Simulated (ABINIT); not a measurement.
# Beyond one shot: GaAs (F-43m), part 2 of 3

Aim: iterate the self-energy on GaAs (F-43m) and follow the gap from cycle to cycle.

ABINIT 10.8.3; PBE and many-body steps on it, plane waves. Known limits of the many-body steps: not at the basis limit; mesh may overstate the screening; screening runs away on this mesh; no spin-orbit coupling; coarse k mesh.

So far. Step 4 (G0W0): The gap on the mesh goes from 0.51 eV to 1.17 eV, a correction of +0.66 eV. Step 5 (QSGW, cycle 1): Against G0W0 in ABINIT (4×4×4 mesh, 56 bands, screening to 108.8 eV, Godby-Needs plasmon pole), the gap moves by +0.142 eV.

## 6. Screening, 4×4×4 mesh, 56 bands, screening to 108.8 eV

This step: RPA screening on PBE, plane waves, norm-conserving pseudopotentials.

run.abi reads:

```
acell 3*1.0 Angstrom
rprim 
  0.000000000000 2.826850000000 2.826850000000
  2.826850000000 0.000000000000 2.826850000000
  2.826850000000 2.826850000000 0.000000000000
ntypat 2
znucl 31 33
natom 2
typat 1 2
xred 
  0.000000000000 0.000000000000 0.000000000000
  0.250000000000 0.250000000000 0.250000000000
pp_dirpath "pseudos"
pseudos "Ga.upf, As.upf"
ecut 45
ngkpt 4 4 4
nshiftk 1
shiftk 0 0 0
kptopt 1
chksymbreak 0
istwfk *1
occopt 1
irdwfk 1
optdriver 3
nband 56
ecuteps 4
inclvkb 2
awtr 1
symchi 1
gwcalctyp 28
mbpt_sciss 0.668 eV
nqptdm 1
qptdm 
  0 0 0
indata_prefix "in"
outdata_prefix "out"
tmpdata_prefix "tmp"
```

Run with:

```sh
OMP_NUM_THREADS=1 mpirun -n 4 abinit run.abi > log
```

The log of the run:

```text
.Version 10.8.3 of ABINIT. v10.8.2 released Aug 2026.

 Symmetries : space group F-4 3 m (#216); Bravais cF (face-center cubic)
[... echo of the input left out ...]
== DATASET  1 ==================================================================
-   mpi_nproc: 4, omp_nthreads: 1 (-1 if OMP is not activated)

--- !DatasetInfo
iteration_state: {dtset: 1, }
dimensions: {natom: 2, nkpt: 8, mband: 56, nsppol: 1, nspinor: 1, nspden: 1, mpw: 4477, }
cutoff_energies: {ecut:  45.0, pawecutdg:  -1.0, }
electrons: {nelect:   4.40000000E+01, charge:   0.00000000E+00, occopt:   1.00000000E+00, tsmear:   1.00000000E-02, }

 SCREENING: Calculation of the susceptibility and dielectric matrices

 Based on a program developped by R.W. Godby, V. Olevano, G. Onida, and L. Reining.
 Incorporated in ABINIT by V. Olevano, G.-M. Rignanese, and M. Torrent.
.Using double precision arithmetic ; gwpc =  8

[... cell and pseudopotentials left out ...]
--------------------------------------------------------------------------------

 ==== K-mesh for the wavefunctions ====
 Number of points in the irreducible wedge :     8
[... list of points left out ...]
 Together with 24 symmetry operations and time-reversal symmetry
 yields    64 points in the full Brillouin Zone.

 ==== Q-mesh for the screening function ====
 Number of points in the irreducible wedge :     8
[... list of points left out ...]
 Together with 24 symmetry operations and time-reversal symmetry
 yields    64 points in the full Brillouin Zone.

 setmesh: FFT mesh size selected  =    30x   30x   30
          total number of points  =        27000

 vcoul_init : cutoff-mode = AUXILIARY_FUNCTION
 q-points for optical limit:   1
     1)      0.000010    0.000020    0.000030

 Dielectric matrix will be calculated only for some
 selected q points provided by the user through the input variables
 nqptdm and qptdm

- screening: taking advantage of time-reversal symmetry
- Maximum band index for partially occupied states nbvw = 22
- Remaining bands to be divided among processors   nbcw = 34
- Number of bands treated by each node ~8

 rdqps: reading QP wavefunctions of the previous step
        looking for file in_QPS
 file not found, 1st iteration initialized with KS eigenelements

 screening : performing a first self-consistency
 update of the energies in W by a scissor operator
 applying a scissor operator of [eV] :   0.668

 Number of electrons calculated from density =   44.0000; Expected =   44.0000
 average of density, n =  0.144317
 r_s =    1.1827
 omega_plasma =   36.6450 [eV]

 calculating chi0 at frequencies [eV] :
  1    0.000000E+00    0.000000E+00
  2    0.000000E+00    3.664498E+01

--------------------------------------------------------------------------------
  q-point number  1        q = ( 0.000000, 0.000000, 0.000000) [r.l.u.]
--------------------------------------------------------------------------------
[... chi0 elements left out ...]
 For q-point:  0.000010 0.000020 0.000030
  dielectric constant =  70.8465
  dielectric constant without local fields =  74.0826

  Average fulfillment of the sum rule on Im[epsilon] for q-point    1 :     20.93  [%]
[... wings left out ...]
== END DATASET(S) ==============================================================
================================================================================

 -outvars: echo values of variables after computation  --------
           etotal      0.0000000000E+00
            nband          56
             nkpt           8
          spgroup         216
 [... the other variables as echoed above ...]

 Calculation completed.
```

Elapsed: 5.1 s, on 4 MPI ranks of Arm Neoverse V2, shared host; peak memory 0.65 GiB; 20 s of CPU time.

Numbers from this step:

| Item | Value |
| --- | --- |
| ε∞ with local fields, on this mesh, along the program's q direction | 70.85 |
| the same without local fields | 74.08 |
| plasma frequency | 36.65 eV |
| plane waves in the screening matrix | 113 |

This screening uses the functional's bands under a rigid shift, the mean opening of the cycle before.

## 7. Screening, 4×4×4 mesh, 56 bands, screening to 108.8 eV

This step: RPA screening on PBE from quasiparticle energies and orbitals, plane waves, norm-conserving pseudopotentials.

Edit run.abi of step 6 so:

```diff
@@ -29,7 +29,13 @@
 symchi 1
+irdqps 1
 gwcalctyp 28
-mbpt_sciss 0.668 eV
-nqptdm 1
+nqptdm 7
 qptdm 
-  0 0 0
+  0.2500000000 0.0000000000 0.0000000000
+  0.5000000000 0.0000000000 0.0000000000
+  0.2500000000 0.2500000000 0.0000000000
+  0.5000000000 0.2500000000 0.0000000000
+  -0.2500000000 0.2500000000 0.0000000000
+  0.5000000000 0.5000000000 0.0000000000
+  -0.2500000000 0.5000000000 0.2500000000
 indata_prefix "in"
```

mrgscr.stdin reads:

```
2
merged
q0_SCR
out_SCR
1
```

Run with:

```sh
OMP_NUM_THREADS=1 mpirun -n 4 abinit run.abi > log; mrgscr < mrgscr.stdin
```

The log of the run:

```text
.Version 10.8.3 of ABINIT. v10.8.2 released Aug 2026.

 Symmetries : space group F-4 3 m (#216); Bravais cF (face-center cubic)
[... echo of the input left out ...]
== DATASET  1 ==================================================================
-   mpi_nproc: 4, omp_nthreads: 1 (-1 if OMP is not activated)

--- !DatasetInfo
iteration_state: {dtset: 1, }
dimensions: {natom: 2, nkpt: 8, mband: 56, nsppol: 1, nspinor: 1, nspden: 1, mpw: 4477, }
cutoff_energies: {ecut:  45.0, pawecutdg:  -1.0, }
[...]
q-point number  1        q = ( 0.250000, 0.000000, 0.000000) [r.l.u.]
--------------------------------------------------------------------------------
[... chi0 elements left out ...]
  Average fulfillment of the sum rule on Im[epsilon] for q-point    2 :     27.31  [%]

--------------------------------------------------------------------------------
  q-point number  2        q = ( 0.500000, 0.000000, 0.000000) [r.l.u.]
--------------------------------------------------------------------------------
[... chi0 elements left out ...]
  Average fulfillment of the sum rule on Im[epsilon] for q-point    3 :     24.57  [%]

 [... 5 further q-points ...]
```

The job ended after 13 s (4 MPI ranks; peak memory 0.76 GiB).

Numbers from this step:

```yaml
plasma_frequency: 36.65 eV
plane_waves_in_the_screening_matrix: 113
```

This screening reads the quasiparticle levels of the cycle before.

## 8. QSGW, cycle 2

The corrected levels of the last cycle go back in.

This step: QSGW on PBE, plane waves, norm-conserving pseudopotentials.

Edit run.abi of step 7 so:

```diff
@@ -23,12 +23,10 @@
 irdwfk 1
-optdriver 3
+optdriver 4
 nband 56
-ecuteps 4
-inclvkb 2
-awtr 1
-symchi 1
-irdqps 1
 gwcalctyp 28
-nqptdm 7
-qptdm 
+ecutsigx 45
+symsigma 0
+nkptgw 8
+kptgw 
+  0.0000000000 0.0000000000 0.0000000000
   0.2500000000 0.0000000000 0.0000000000
@@ -40,2 +38,16 @@
   -0.2500000000 0.5000000000 0.2500000000
+bdgw 
+  20 32
+  20 32
+  20 32
+  20 32
+  20 32
+  20 32
+  20 32
+  20 32
+ecuteps 4
+irdscr 1
+ppmodel 1
+irdqps 1
+rhoqpmix 0.3
 indata_prefix "in"
```

Run with:

```sh
OMP_NUM_THREADS=1 mpirun -n 4 abinit run.abi > log
```

The log of the run:

```text
.Version 10.8.3 of ABINIT. v10.8.2 released Aug 2026.

 Symmetries : space group F-4 3 m (#216); Bravais cF (face-center cubic)
[... echo of the input left out ...]
== DATASET  1 ==================================================================
-   mpi_nproc: 4, omp_nthreads: 1 (-1 if OMP is not activated)

--- !DatasetInfo
iteration_state: {dtset: 1, }
dimensions: {natom: 2, nkpt: 8, mband: 56, nsppol: 1, nspinor: 1, nspden: 1, mpw: 4477, }
cutoff_energies: {ecut:  45.0, pawecutdg:  -1.0, }
[...]
.  kptgw no:  3; Maximum DeltaE = (   0.013   0.001) for band index: 12
[...]
.  kptgw no:  7; Maximum DeltaE = (   0.015   0.002) for band index: 13
.  kptgw no:  8; Maximum DeltaE = (   0.027  -0.007) for band index: 13

== END DATASET(S) ==============================================================
================================================================================

 -outvars: echo values of variables after computation  --------
           etotal      0.0000000000E+00
            nband          56
             nkpt           8
          spgroup         216
 [... the other variables as echoed above ...]

 Calculation completed.
```

Wall time 82 s (4 MPI ranks); peak memory 1.4 GiB; 5.5 min of CPU time.

Numbers from this step:

```
quasiparticle gap on the mesh                         : 1.318 eV
gap of the density functional on the mesh             : 0.5078 eV
k of the valence top                                  : 0, 0, 0
k of the conduction bottom                            : 0, 0, 0
least direct quasiparticle gap on the computed points : 1.318 eV
```

Against the cycle before, the gap moves by +0.005 eV.

## 9. Screening, 4×4×4 mesh, 56 bands, screening to 108.8 eV

This step: RPA screening on PBE, plane waves, norm-conserving pseudopotentials.

run.abi reads:

```
acell 3*1.0 Angstrom
rprim 
  0.000000000000 2.826850000000 2.826850000000
  2.826850000000 0.000000000000 2.826850000000
  2.826850000000 2.826850000000 0.000000000000
ntypat 2
znucl 31 33
natom 2
typat 1 2
xred 
  0.000000000000 0.000000000000 0.000000000000
  0.250000000000 0.250000000000 0.250000000000
pp_dirpath "pseudos"
pseudos "Ga.upf, As.upf"
ecut 45
ngkpt 4 4 4
nshiftk 1
shiftk 0 0 0
kptopt 1
chksymbreak 0
istwfk *1
occopt 1
irdwfk 1
optdriver 3
nband 56
ecuteps 4
inclvkb 2
awtr 1
symchi 1
gwcalctyp 28
mbpt_sciss 0.684 eV
nqptdm 1
qptdm 
  0 0 0
indata_prefix "in"
outdata_prefix "out"
tmpdata_prefix "tmp"
```

The log of the run:

```text
.Version 10.8.3 of ABINIT. v10.8.2 released Aug 2026.

 Symmetries : space group F-4 3 m (#216); Bravais cF (face-center cubic)
[... echo of the input left out ...]
== DATASET  1 ==================================================================
-   mpi_nproc: 4, omp_nthreads: 1 (-1 if OMP is not activated)

--- !DatasetInfo
iteration_state: {dtset: 1, }
dimensions: {natom: 2, nkpt: 8, mband: 56, nsppol: 1, nspinor: 1, nspden: 1, mpw: 4477, }
cutoff_energies: {ecut:  45.0, pawecutdg:  -1.0, }
[...]
[... chi0 elements left out ...]
 For q-point:  0.000010 0.000020 0.000030
  dielectric constant =  70.0876
  dielectric constant without local fields =  73.2723

  Average fulfillment of the sum rule on Im[epsilon] for q-point    1 :     20.94  [%]
[... wings left out ...]
== END DATASET(S) ==============================================================
================================================================================

 -outvars: echo values of variables after computation  --------
           etotal      0.0000000000E+00
            nband          56
             nkpt           8
          spgroup         216
 [... the other variables as echoed above ...]

 Calculation completed.
```

It took 5 s on 4 MPI ranks; peak memory 0.65 GiB.

This step gave:

```yaml
eps_infinity_with_local_fields_on_this_mesh_along_the_program_s_q_direction: 70.09
the_same_without_local_fields: 73.27
plasma_frequency: 36.65 eV
plane_waves_in_the_screening_matrix: 113
```

This screening uses the functional's bands under a rigid shift, the mean opening of the cycle before.

## 10. Screening, 4×4×4 mesh, 56 bands, screening to 108.8 eV

This step: RPA screening on PBE from quasiparticle energies and orbitals, plane waves, norm-conserving pseudopotentials.

Edit run.abi of step 9 so:

```diff
@@ -29,7 +29,13 @@
 symchi 1
+irdqps 1
 gwcalctyp 28
-mbpt_sciss 0.684 eV
-nqptdm 1
+nqptdm 7
 qptdm 
-  0 0 0
+  0.2500000000 0.0000000000 0.0000000000
+  0.5000000000 0.0000000000 0.0000000000
+  0.2500000000 0.2500000000 0.0000000000
+  0.5000000000 0.2500000000 0.0000000000
+  -0.2500000000 0.2500000000 0.0000000000
+  0.5000000000 0.5000000000 0.0000000000
+  -0.2500000000 0.5000000000 0.2500000000
 indata_prefix "in"
```

mrgscr.stdin is that of step 7.

Run with:

```sh
OMP_NUM_THREADS=1 mpirun -n 4 abinit run.abi > log; mrgscr < mrgscr.stdin
```

The log of the run:

```text
.Version 10.8.3 of ABINIT. v10.8.2 released Aug 2026.

 Symmetries : space group F-4 3 m (#216); Bravais cF (face-center cubic)
[... echo of the input left out ...]
== DATASET  1 ==================================================================
-   mpi_nproc: 4, omp_nthreads: 1 (-1 if OMP is not activated)

--- !DatasetInfo
iteration_state: {dtset: 1, }
dimensions: {natom: 2, nkpt: 8, mband: 56, nsppol: 1, nspinor: 1, nspden: 1, mpw: 4477, }
cutoff_energies: {ecut:  45.0, pawecutdg:  -1.0, }
[...]
q-point number  1        q = ( 0.250000, 0.000000, 0.000000) [r.l.u.]
--------------------------------------------------------------------------------
[... chi0 elements left out ...]
  Average fulfillment of the sum rule on Im[epsilon] for q-point    2 :     27.34  [%]

--------------------------------------------------------------------------------
  q-point number  2        q = ( 0.500000, 0.000000, 0.000000) [r.l.u.]
--------------------------------------------------------------------------------
[... chi0 elements left out ...]
  Average fulfillment of the sum rule on Im[epsilon] for q-point    3 :     24.61  [%]

 [... 5 further q-points ...]
```

Run time: 13 s. Hardware: 4 MPI ranks; peak memory 0.76 GiB; 52 s of CPU time.

Numbers from this step:

```yaml
plasma_frequency: 36.65 eV
plane_waves_in_the_screening_matrix: 113
```

This screening reads the quasiparticle levels of the cycle before.

## 11. QSGW, cycle 3

This step: QSGW on PBE, plane waves, norm-conserving pseudopotentials.

Edit run.abi of step 10 so:

```diff
@@ -23,12 +23,10 @@
 irdwfk 1
-optdriver 3
+optdriver 4
 nband 56
-ecuteps 4
-inclvkb 2
-awtr 1
-symchi 1
-irdqps 1
 gwcalctyp 28
-nqptdm 7
-qptdm 
+ecutsigx 45
+symsigma 0
+nkptgw 8
+kptgw 
+  0.0000000000 0.0000000000 0.0000000000
   0.2500000000 0.0000000000 0.0000000000
@@ -40,2 +38,16 @@
   -0.2500000000 0.5000000000 0.2500000000
+bdgw 
+  20 32
+  20 32
+  20 32
+  20 32
+  20 32
+  20 32
+  20 32
+  20 32
+ecuteps 4
+irdscr 1
+ppmodel 1
+irdqps 1
+rhoqpmix 0.3
 indata_prefix "in"
```

Run with:

```sh
OMP_NUM_THREADS=1 mpirun -n 4 abinit run.abi > log
```

The log of the run:

```text
.Version 10.8.3 of ABINIT. v10.8.2 released Aug 2026.

 Symmetries : space group F-4 3 m (#216); Bravais cF (face-center cubic)
[... echo of the input left out ...]
== DATASET  1 ==================================================================
-   mpi_nproc: 4, omp_nthreads: 1 (-1 if OMP is not activated)

--- !DatasetInfo
iteration_state: {dtset: 1, }
dimensions: {natom: 2, nkpt: 8, mband: 56, nsppol: 1, nspinor: 1, nspden: 1, mpw: 4477, }
cutoff_energies: {ecut:  45.0, pawecutdg:  -1.0, }
[...]
.  kptgw no:  3; Maximum DeltaE = (  -0.003   0.000) for band index: 11
[...]
.  kptgw no:  7; Maximum DeltaE = (  -0.027  -0.000) for band index:  9
.  kptgw no:  8; Maximum DeltaE = (  -0.014  -0.026) for band index: 13

== END DATASET(S) ==============================================================
================================================================================

 -outvars: echo values of variables after computation  --------
           etotal      0.0000000000E+00
            nband          56
             nkpt           8
          spgroup         216
 [... the other variables as echoed above ...]

 Calculation completed.
```

The job ended after 83 s (4 MPI ranks; peak memory 1.4 GiB; 5.5 min of CPU time).

Numbers from this step:

- quasiparticle gap on the mesh: 1.335 eV
- gap of the density functional on the mesh: 0.5078 eV
- k of the valence top: 0, 0, 0
- k of the conduction bottom: 0, 0, 0
- least direct quasiparticle gap on the computed points: 1.335 eV

Against the cycle before, the gap moves by +0.017 eV.

## 12. Screening, 4×4×4 mesh, 56 bands, screening to 108.8 eV

This step: RPA screening on PBE, plane waves, norm-conserving pseudopotentials.

run.abi reads:

```
acell 3*1.0 Angstrom
rprim 
  0.000000000000 2.826850000000 2.826850000000
  2.826850000000 0.000000000000 2.826850000000
  2.826850000000 2.826850000000 0.000000000000
ntypat 2
znucl 31 33
natom 2
typat 1 2
xred 
  0.000000000000 0.000000000000 0.000000000000
  0.250000000000 0.250000000000 0.250000000000
pp_dirpath "pseudos"
pseudos "Ga.upf, As.upf"
ecut 45
ngkpt 4 4 4
nshiftk 1
shiftk 0 0 0
kptopt 1
chksymbreak 0
istwfk *1
occopt 1
irdwfk 1
optdriver 3
nband 56
ecuteps 4
inclvkb 2
awtr 1
symchi 1
gwcalctyp 28
mbpt_sciss 0.709 eV
nqptdm 1
qptdm 
  0 0 0
indata_prefix "in"
outdata_prefix "out"
tmpdata_prefix "tmp"
```

The log of the run:

```text
.Version 10.8.3 of ABINIT. v10.8.2 released Aug 2026.

 Symmetries : space group F-4 3 m (#216); Bravais cF (face-center cubic)
[... echo of the input left out ...]
== DATASET  1 ==================================================================
-   mpi_nproc: 4, omp_nthreads: 1 (-1 if OMP is not activated)

--- !DatasetInfo
iteration_state: {dtset: 1, }
dimensions: {natom: 2, nkpt: 8, mband: 56, nsppol: 1, nspinor: 1, nspden: 1, mpw: 4477, }
cutoff_energies: {ecut:  45.0, pawecutdg:  -1.0, }
[...]
[... chi0 elements left out ...]
 For q-point:  0.000010 0.000020 0.000030
  dielectric constant =  68.9383
  dielectric constant without local fields =  72.0459

  Average fulfillment of the sum rule on Im[epsilon] for q-point    1 :     20.96  [%]
[... wings left out ...]
== END DATASET(S) ==============================================================
================================================================================

 -outvars: echo values of variables after computation  --------
           etotal      0.0000000000E+00
            nband          56
             nkpt           8
          spgroup         216
 [... the other variables as echoed above ...]

 Calculation completed.
```

It took 4.9 s on 4 MPI ranks; peak memory 0.65 GiB; 19 s of CPU time.

This step gave:

| Property | Result |
| --- | --- |
| ε∞ with local fields, on this mesh, along the program's q direction | 68.94 |
| the same without local fields | 72.05 |
| plasma frequency | 36.65 eV |
| plane waves in the screening matrix | 113 |

This screening uses the functional's bands under a rigid shift, the mean opening of the cycle before.

## 13. Screening, 4×4×4 mesh, 56 bands, screening to 108.8 eV

This step: RPA screening on PBE from quasiparticle energies and orbitals, plane waves, norm-conserving pseudopotentials.

Edit run.abi of step 12 so:

```diff
@@ -29,7 +29,13 @@
 symchi 1
+irdqps 1
 gwcalctyp 28
-mbpt_sciss 0.709 eV
-nqptdm 1
+nqptdm 7
 qptdm 
-  0 0 0
+  0.2500000000 0.0000000000 0.0000000000
+  0.5000000000 0.0000000000 0.0000000000
+  0.2500000000 0.2500000000 0.0000000000
+  0.5000000000 0.2500000000 0.0000000000
+  -0.2500000000 0.2500000000 0.0000000000
+  0.5000000000 0.5000000000 0.0000000000
+  -0.2500000000 0.5000000000 0.2500000000
 indata_prefix "in"
```

mrgscr.stdin is that of step 10.

Run with:

```sh
OMP_NUM_THREADS=1 mpirun -n 4 abinit run.abi > log; mrgscr < mrgscr.stdin
```

The log of the run:

```text
.Version 10.8.3 of ABINIT. v10.8.2 released Aug 2026.

 Symmetries : space group F-4 3 m (#216); Bravais cF (face-center cubic)
[... echo of the input left out ...]
== DATASET  1 ==================================================================
-   mpi_nproc: 4, omp_nthreads: 1 (-1 if OMP is not activated)

--- !DatasetInfo
iteration_state: {dtset: 1, }
dimensions: {natom: 2, nkpt: 8, mband: 56, nsppol: 1, nspinor: 1, nspden: 1, mpw: 4477, }
cutoff_energies: {ecut:  45.0, pawecutdg:  -1.0, }
[...]
q-point number  1        q = ( 0.250000, 0.000000, 0.000000) [r.l.u.]
--------------------------------------------------------------------------------
[... chi0 elements left out ...]
  Average fulfillment of the sum rule on Im[epsilon] for q-point    2 :     27.35  [%]

--------------------------------------------------------------------------------
  q-point number  2        q = ( 0.500000, 0.000000, 0.000000) [r.l.u.]
--------------------------------------------------------------------------------
[... chi0 elements left out ...]
  Average fulfillment of the sum rule on Im[epsilon] for q-point    3 :     24.61  [%]

 [... 5 further q-points ...]
```

The job ended after 13 s (4 MPI ranks; peak memory 0.76 GiB).

This step gave:

| Quantity | Value |
| --- | --- |
| plasma frequency | 36.65 eV |
| plane waves in the screening matrix | 113 |

This screening reads the quasiparticle levels of the cycle before.

(Part 2 of 3 ends here.)

[Paths, hosts, dates, memory and timing lines, banners, echoed tables and standing remarks are left out of the program output.]

[Logs are printed without paths, hosts, clocks, repeated set-up lines and the standing remarks that a program may print on its own settings, such as how far it seeks lower states.]

[Runs of the session that timed out or met a known fault of the program may be left out.]

[Hosts, paths, dates, database ids (printed as entryN), source tags and the programs' standing remarks are cut or masked in the printed files.]

[G0W0 gaps are taken among the corrected bands and points alone; a level outside them can change the order at an edge.]

[Where the unnamed code stands beside ABINIT at settings called matched, ABINIT's density can come from a denser mesh and the files from another edition; pairs whose starting gaps differed by over 0.03 eV were left out, so agreement reads better than it is.]
